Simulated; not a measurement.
# V_Zn (−1) in a 54-atom cell of ZnSe (F-43m)

One charge state (−1) of a vacancy in ZnSe (F-43m), run in a cell of 54 host atoms with 1 Zn taken out.

Method: plane-wave PAW DFT, r2SCAN and PBEsol; relaxation and single points of a defect supercell at fixed charge in a uniform background.

This is a report of a sequence of runs, with most program output left out.

## 1. Starting point

The cell holds 53 atoms: 26 Zn and 27 Se. Its edges and angles: a = 12.017 Å, b = 12.017 Å, c = 12.017 Å, α = 60.0°, β = 60.0°, γ = 60.0°. It derives from ZnSe (space group F-43m). Nearest the centre at fractional (0.333, 0.667, 0.667): Se30 at 2.45 Å, Se34 at 2.45 Å, Se35 at 2.45 Å, Se18 at 2.45 Å, Zn50 at 4.01 Å, Zn46 at 4.01 Å, Zn52 at 4.01 Å, Zn29 at 4.01 Å. The cell carries charge −1.

Known beforehand: the electronic dielectric constant, 7.48, and the static one, 10.54, computed on the host (DFPT, PBEsol, on the r2SCAN cell), and a cell off the functional's own equilibrium shifts the ionic part.

The cell's shortest repeat is 12.0 Å.

The total moment is held at 1 μB.

## 2. Relaxing the atoms, r2SCAN

Random displacements of about 0.05 Å break the site symmetry at the start, so that the relaxation can reach a distorted minimum if there is one. Forces are taken at one point at (¼, ¼, ¼). The cell holds 1 electron more than the neutral one, with a uniform background that keeps it neutral on the whole. The electron count is odd, so at least one spin is unpaired; this run locks the moment at 1 μB.

File qm1_M1.relax/input.yaml:

```yaml
crystal:
  lattice:
    - [0.0, 8.4973275, 8.4973275]
    - [8.4973275, 0.0, 8.4973275]
    - [8.4973275, 8.4973275, 0.0]
  atoms:
    - { symbol: Zn, position: [0.0, 0.0, 0.0] }
    - { symbol: Se, position: [0.08333333, 0.08333333, 0.08333333] }
    - { symbol: Zn, position: [0.0, 0.0, 0.33333333] }
    - { symbol: Se, position: [0.08333333, 0.08333333, 0.41666667] }
    - { symbol: Zn, position: [0.0, 0.0, 0.66666667] }
    - { symbol: Se, position: [0.08333333, 0.08333333, 0.75] }
    - { symbol: Zn, position: [0.0, 0.33333333, 0.0] }
    - { symbol: Se, position: [0.08333333, 0.41666667, 0.08333333] }
    - { symbol: Zn, position: [0.0, 0.33333333, 0.33333333] }
    - { symbol: Se, position: [0.08333333, 0.41666667, 0.41666667] }
    - { symbol: Zn, position: [0.0, 0.33333333, 0.66666667] }
    - { symbol: Se, position: [0.08333333, 0.41666667, 0.75] }
    - { symbol: Zn, position: [0.0, 0.66666667, 0.0] }
    - { symbol: Se, position: [0.08333333, 0.75, 0.08333333] }
    - { symbol: Zn, position: [0.0, 0.66666667, 0.33333333] }
    - { symbol: Se, position: [0.08333333, 0.75, 0.41666667] }
    - { symbol: Zn, position: [0.0, 0.66666667, 0.66666667] }
    - { symbol: Se, position: [0.08333333, 0.75, 0.75] }
    - { symbol: Zn, position: [0.33333333, 0.0, 0.0] }
    - { symbol: Se, position: [0.41666667, 0.08333333, 0.08333333] }
    - { symbol: Zn, position: [0.33333333, 0.0, 0.33333333] }
    - { symbol: Se, position: [0.41666667, 0.08333333, 0.41666667] }
    - { symbol: Zn, position: [0.33333333, 0.0, 0.66666667] }
    - { symbol: Se, position: [0.41666667, 0.08333333, 0.75] }
    - { symbol: Zn, position: [0.33333333, 0.33333333, 0.0] }
    - { symbol: Se, position: [0.41666667, 0.41666667, 0.08333333] }
    - { symbol: Zn, position: [0.33333333, 0.33333333, 0.33333333] }
    - { symbol: Se, position: [0.41666667, 0.41666667, 0.41666667] }
    - { symbol: Zn, position: [0.33333333, 0.33333333, 0.66666667] }
    - { symbol: Se, position: [0.41666667, 0.41666667, 0.75] }
    - { symbol: Zn, position: [0.33333333, 0.66666667, 0.0] }
    - { symbol: Se, position: [0.41666667, 0.75, 0.08333333] }
    - { symbol: Zn, position: [0.33333333, 0.66666667, 0.33333333] }
    - { symbol: Se, position: [0.41666667, 0.75, 0.41666667] }
    - { symbol: Se, position: [0.41666667, 0.75, 0.75] }
    - { symbol: Zn, position: [0.66666667, 0.0, 0.0] }
    - { symbol: Se, position: [0.75, 0.08333333, 0.08333333] }
    - { symbol: Zn, position: [0.66666667, 0.0, 0.33333333] }
    - { symbol: Se, position: [0.75, 0.08333333, 0.41666667] }
    - { symbol: Zn, position: [0.66666667, 0.0, 0.66666667] }
    - { symbol: Se, position: [0.75, 0.08333333, 0.75] }
    - { symbol: Zn, position: [0.66666667, 0.33333333, 0.0] }
    - { symbol: Se, position: [0.75, 0.41666667, 0.08333333] }
    - { symbol: Zn, position: [0.66666667, 0.33333333, 0.33333333] }
    - { symbol: Se, position: [0.75, 0.41666667, 0.41666667] }
    - { symbol: Zn, position: [0.66666667, 0.33333333, 0.66666667] }
    - { symbol: Se, position: [0.75, 0.41666667, 0.75] }
    - { symbol: Zn, position: [0.66666667, 0.66666667, 0.0] }
    - { symbol: Se, position: [0.75, 0.75, 0.08333333] }
    - { symbol: Zn, position: [0.66666667, 0.66666667, 0.33333333] }
    - { symbol: Se, position: [0.75, 0.75, 0.41666667] }
    - { symbol: Zn, position: [0.66666667, 0.66666667, 0.66666667] }
    - { symbol: Se, position: [0.75, 0.75, 0.75] }
  host:
    repeats: [3, 3, 3]
    atoms:
      - { symbol: Zn, position: [0.0, 0.0, 0.0] }
      - { symbol: Se, position: [0.25, 0.25, 0.25] }
total_charge: -1
basis:
  ecutwfc: 500
  xc_grid: 2
hamiltonian:
  xc: r2scan
  pseudopotentials: { kind: paw, paw: { folder: soft_1 } }
kpoints:
  mp_grid: { grid: [1, 1, 1], shift: [0.25, 0.25, 0.25] }
magnetization:
  spin_polarized: true
  initial_magnetization: 1
  spin_locking: { lock_magnetization: hard }
scf:
  occupations: { method: fixed }
  max_iter: 100
output:
  forces: true
  charged_corrections:
    epsilon: 7.48
    static_epsilon: 10.54
    defect_position: [0.333333, 0.666667, 0.666667]
relax:
  f_tol: 0.02
  max_steps: 80
  random_displacement: { amplitude: 0.05, seed: 4558 }
checkpoint:
  write: "../qm1_M1.relax.run"
  compress: false
  write_wavefunctions: true
  write_every: 100000
```

Command:

```console
$ dft run input.yaml --threads 6 --pin off --max-ram 37683MiB --backend cuda --events-out ev --progress --plain --runs-dir out
```

It took 16 s on 1 × NVIDIA H100 80GB HBM3 with 6 threads of AMD EPYC 7R13 (Zen 3), shared host; peak memory 1.4 GiB.

Residual by cycle:

cycle, log10 residual and a bar from the least value:
```
        1        1.5 ##############################
       10       -0.2 ################
       19       -0.3 ###############
       28       -1.2 ########
       37       -0.4 ##############
       46       -1.2 ########
       55       -1.2 #######
       64       -1.0 #########
       73       -1.2 #######
       82       -0.3 ###############
       91       -0.4 ##############
      100       -2.1
```

The run stopped without converging, so none of its numbers is a property of the system.

After 100 cycles the residual stands at 0.0078, against 0.32 at cycle 51 and a least value of 2.9e-4. The cap of 100 cycles in the input ended the loop.

The program's message: “Error: did not converge after 100 iterations: dr2 = 7.78e-3 (threshold 1.00e-5), under the density mixer `broyden`, which `scf.mixing.algorithm: auto` chose by the deck's other keys (type `scf.mixing. …”

## 3. Relaxation

Run again with a Fermi–Dirac width of 0.01 eV in place of fixed occupations.

qm1_M1.relax_smeared/input.yaml, as its differences from qm1_M1.relax/input.yaml of step 2:

```diff
@@ -78,3 +78,3 @@
 scf:
-  occupations: { method: fixed }
+  occupations: { method: fermi_dirac, width: 0.01 }
   max_iter: 100
@@ -91,3 +91,3 @@
 checkpoint:
-  write: "../qm1_M1.relax.run"
+  write: "../qm1_M1.relax_smeared.run"
   compress: false
```

Wall time 30 s (1 × NVIDIA H100 80GB HBM3 with 6 threads); peak memory 3.3 GiB; 53 s of CPU time.

Relaxation path:

| step | energy less that of the first step (eV) | largest force component (eV/Å) |
| --- | --- | --- |
| 1 | 0.0000 | 0.7722 |
| 2 | -0.5331 | 0.2205 |
| 3 | -0.5366 | 0.3021 |
| 4 | -0.6094 | 0.0438 |
| 5 | -0.6124 | 0.0223 |
| 6 | -0.6128 | 0.0117 |

The atoms that moved most (Å, from the sites as typed, ahead of the random displacement, the mean shift of all atoms taken out):

```
atom      dx      dy      dz  length
Se35  -0.117  -0.121  -0.116   0.204
Zn31  -0.070  -0.070   0.084   0.130
Zn52   0.083  -0.069  -0.071   0.130
Zn23  -0.068   0.081  -0.069   0.126
Zn29   0.037   0.066   0.036   0.083
Zn17   0.064   0.036   0.033   0.080
Zn33   0.034   0.035   0.061   0.078
Zn25  -0.045  -0.027   0.051   0.073
```

The largest force component ends at 0.0117 eV/Å, within the tolerance of 0.02 eV/Å. The energy fell by 0.61 eV, counted from the randomly displaced start.

The atoms nearest to the centre after the run:

| atom | distance (Å) |
| --- | --- |
| Se35 | 2.246 |
| Se30 | 2.394 |
| Se34 | 2.397 |
| Se18 | 2.403 |
| Zn52 | 3.904 |
| Zn23 | 3.906 |
| Zn31 | 3.909 |
| Zn50 | 3.946 |
| Zn21 | 3.951 |
| Zn46 | 3.952 |
| Zn33 | 3.956 |
| Zn25 | 3.956 |
| Zn5 | 3.956 |
| Zn13 | 3.958 |
| Zn29 | 3.958 |
| Zn17 | 3.961 |

## 4. Levels and charges at this geometry

Defect states can disperse in a cell of this size, so the energy is taken again at a 2×2×2 shifted mesh, on the relaxed structure. This run also reports how far each state near the gap is spread, and the spin density at the nuclei.

The sampling is now a 2×2×2 shifted mesh.

File qm1_M1.point/input.yaml:

```yaml
crystal:
  checkpoint: "../qm1_M1.relax_smeared.run"
  host: checkpoint
total_charge: -1
basis:
  ecutwfc: 500
  xc_grid: 2
hamiltonian:
  xc: r2scan
  pseudopotentials: { kind: paw, paw: { folder: soft_1 } }
kpoints:
  mp_grid: { grid: [2, 2, 2], shift: [0.5, 0.5, 0.5] }
magnetization:
  spin_polarized: true
  initial_magnetization: 1
  spin_locking: { lock_magnetization: hard }
scf:
  occupations: { method: fermi_dirac, width: 0.01 }
  max_iter: 100
output:
  forces: true
  eigenvalues: true
  charged_corrections:
    epsilon: 7.48
    static_epsilon: 10.54
    defect_position: [0.333333, 0.666667, 0.666667]
  eigenstates: { localisation: true }
  populations: true
  efg: {}
checkpoint:
  read: "../qm1_M1.relax_smeared.run"
  write: "../qm1_M1.point.run"
  compress: false
  write_wavefunctions: false
  write_every: 100000
```

Elapsed: 39 s, on 1 × NVIDIA H100 80GB HBM3 with 6 threads; peak memory 3.8 GiB; 2.7 min of CPU time.

Under r2SCAN at a 2×2×2 shifted mesh the largest force component on this structure is 0.07 eV/Å.

From eigenstates.tsv, first k-point; energies on the run's zero. The participation number counts the atoms that a state is spread over, of 53; bands count from 0.

```
spin  band  energy (eV)  occupation  participation  largest share on  share
down   365        5.386        1.00           33.8              Se30   0.05
down   366        5.524        1.00           30.5              Se35   0.08
down   367        5.525        1.00           30.4              Se35   0.08
down   368        5.758        1.00            7.5              Se35   0.33
down   369        5.762        1.00           26.6              Se18   0.10
down   370        5.763        1.00           24.4              Se34   0.13
down   371        6.163        0.00           12.5              Se30   0.23
down   372        6.170        0.00           12.0              Se34   0.20
down   373        8.505        0.00           50.8               Zn3   0.03
down   374        9.177        0.00           48.1              Zn38   0.03
down   375        9.377        0.00           43.2              Zn36   0.05
  up   367        5.481        1.00           30.3              Se35   0.07
  up   368        5.661        1.00           21.6              Se34   0.13
  up   369        5.664        1.00           21.8              Se30   0.15
  up   370        5.711        1.00            5.5              Se35   0.40
  up   371        6.029        1.00           25.7              Se34   0.10
  up   372        6.032        1.00           25.2              Se30   0.13
  up   373        8.496        0.00           50.9               Zn3   0.03
  up   374        9.176        0.00           48.2              Zn38   0.03
  up   375        9.373        0.00           43.6              Zn36   0.05
  up   376        9.586        0.00           38.2               Zn9   0.06
  up   377        9.587        0.00           44.2              Zn44   0.04
```

Löwdin populations of the atoms near the centre, and their excess over far atoms of the same element, which can also hold differences between inequivalent host sites (the log counts sites from 0):

```csv
atom,distance from the centre (Å),electrons,excess
Se35,2.25,17.029,-0.076
Se30,2.39,16.987,-0.117
Se34,2.40,16.982,-0.123
Se18,2.40,16.983,-0.122
Zn52,3.90,10.722,0.010
Zn23,3.91,10.722,0.009
Zn31,3.91,10.722,0.010
Zn50,3.95,10.714,0.001
```

The largest moments in the atoms' spheres: Se34 0.10, Se18 0.10, Se30 0.09, Se49 0.04, Se20 0.04, Se41 0.03 μB.

Isotropic hyperfine couplings from the contact spin densities (Fermi contact term with core polarisation, no dipolar part), the largest:

```csv
atom,isotope,distance from the centre (Å),contact spin density (e/Å³),A (MHz)
Se34,77Se,2.40,0.705,89.5
Se18,77Se,2.40,0.697,88.4
Se30,77Se,2.39,0.662,83.9
Se49,77Se,6.17,0.130,16.5
Se20,77Se,6.17,0.123,15.6
Se41,77Se,6.17,0.121,15.3
Zn50,67Zn,3.95,-0.234,-9.7
Zn13,67Zn,3.96,-0.232,-9.7
Zn21,67Zn,3.95,-0.229,-9.5
Zn5,67Zn,3.96,-0.226,-9.4
```

## 5. Single point on the relaxed structure, PBEsol

PBEsol on the same structure is run to see how far the result rests on the functional, though not on the errors that semilocal functionals share.

File qm1_M1.pbesol/input.yaml:

```yaml
crystal:
  checkpoint: "../qm1_M1.relax_smeared.run"
  host: checkpoint
total_charge: -1
basis:
  ecutwfc: 420
  xc_grid: 2
hamiltonian:
  xc: pbesol
  pseudopotentials: { kind: paw, paw: { folder: soft_1 }, xc_functional: pbe }
kpoints:
  mp_grid: { grid: [2, 2, 2], shift: [0.5, 0.5, 0.5] }
magnetization:
  spin_polarized: true
  initial_magnetization: 1
  spin_locking: { lock_magnetization: hard }
scf:
  occupations: { method: fermi_dirac, width: 0.01 }
  max_iter: 100
output:
  forces: true
  eigenvalues: true
  charged_corrections:
    epsilon: 7.48
    static_epsilon: 10.54
    defect_position: [0.333333, 0.666667, 0.666667]
checkpoint:
  write: "../qm1_M1.pbesol.run"
  compress: false
  write_wavefunctions: false
  write_every: 100000
```

It took 7.5 s on 1 × NVIDIA H100 80GB HBM3 with 6 threads; peak memory 1.6 GiB.

Under PBEsol at a 2×2×2 shifted mesh the largest force component on this structure is 0.09 eV/Å.

The largest moments in the atoms' spheres: Se34 0.09, Se18 0.09, Se30 0.08, Se49 0.04, Se20 0.03, Se41 0.03 μB.

From the caveats of place-levels on the r2SCAN run of this state at a 2×2×2 shifted mesh, each cut to its opening words:

- charge −1 (1 μB): it parts from the run at its places by a charge that spreads by about 3 Å along one vector (1.7 Å or more is wide), by its potential at epsilon 7.48, taken for [...]
- charge −1 (1 μB): flagged: stability check not made

## 6. Summary of results

```
charge                                                                 : −1
total moment                                                           : 1.00 μB, locked in the input
energy gained in the first finished relaxation of this state as set up : 0.61 eV, from the randomly displaced start
largest displacement from the ideal sites (r2SCAN)                     : 0.20 Å
atoms nearest to the centre (r2SCAN)                                   : Se 2.25, Se 2.39, Se 2.40, Se 2.40, Zn 3.90, Zn 3.91, Zn 3.91, Zn 3.95, Zn 3.95, Zn 3.95, Zn 3.96, Zn 3.96, Zn 3.96, Zn 3.96 Å
states at the filling edge                                             : filled in part
largest moment in an atom's sphere                                     : 0.10 μB on Se34; 2 others come within a tenth of that
largest moment in an atom's sphere                                     : 0.09 μB on Se34; 2 others come within a tenth of that
```

What this shows: At charge −1 the cell relaxes by 0.61 eV from its start (a figure that depends in part on that start) in its first finished relaxation; after the last one (r2SCAN) atoms stand up to 0.20 Å from the ideal sites. place-levels (r2SCAN) holds charge −1 at 1 μB, and puts (0/−1) at 0.15 eV and (−1/−2) at 0.54 eV above the valence top, with a gap of 1.86 eV. The energy fell by 0.613 eV from the randomly displaced start; against the sites as typed, Se35 ends farthest off, by 0.20 Å, once the mean shift is taken out. Against a neutral run at the same places, place-levels reads the difference in charge as wide (2.96 Å where it is widest against the cell, wide from 1.70 Å); the carrier so read can be that of either run. Under r2SCAN at a 2×2×2 shifted mesh, some levels at the filling edge are filled in part, under a smearing of 0.01 eV. Under r2SCAN the spin or a carrier reads as spread out; as far as it is, those hyperfine couplings shrink as the cell grows and aren't those of a centre alone. Fixed occupations did not converge here, and a width of 0.01 eV did. Limits: r2SCAN makes the gap too small and tends to spread out bound carriers.

[Logs are printed without paths, hosts, clocks, repeated set-up lines and the standing remarks that a program may print on its own settings, such as how far it seeks lower states.]

[Hosts, paths, dates, database ids (printed as entryN), source tags and the programs' standing remarks are cut or masked in the printed files.]

[A defect's name tells the site on which it was built; relaxed atoms can leave that site.]

[For some hosts the program warned that the k-mesh of the response run may be too coarse for force constants and the static dielectric constant; such warnings are not shown here.]
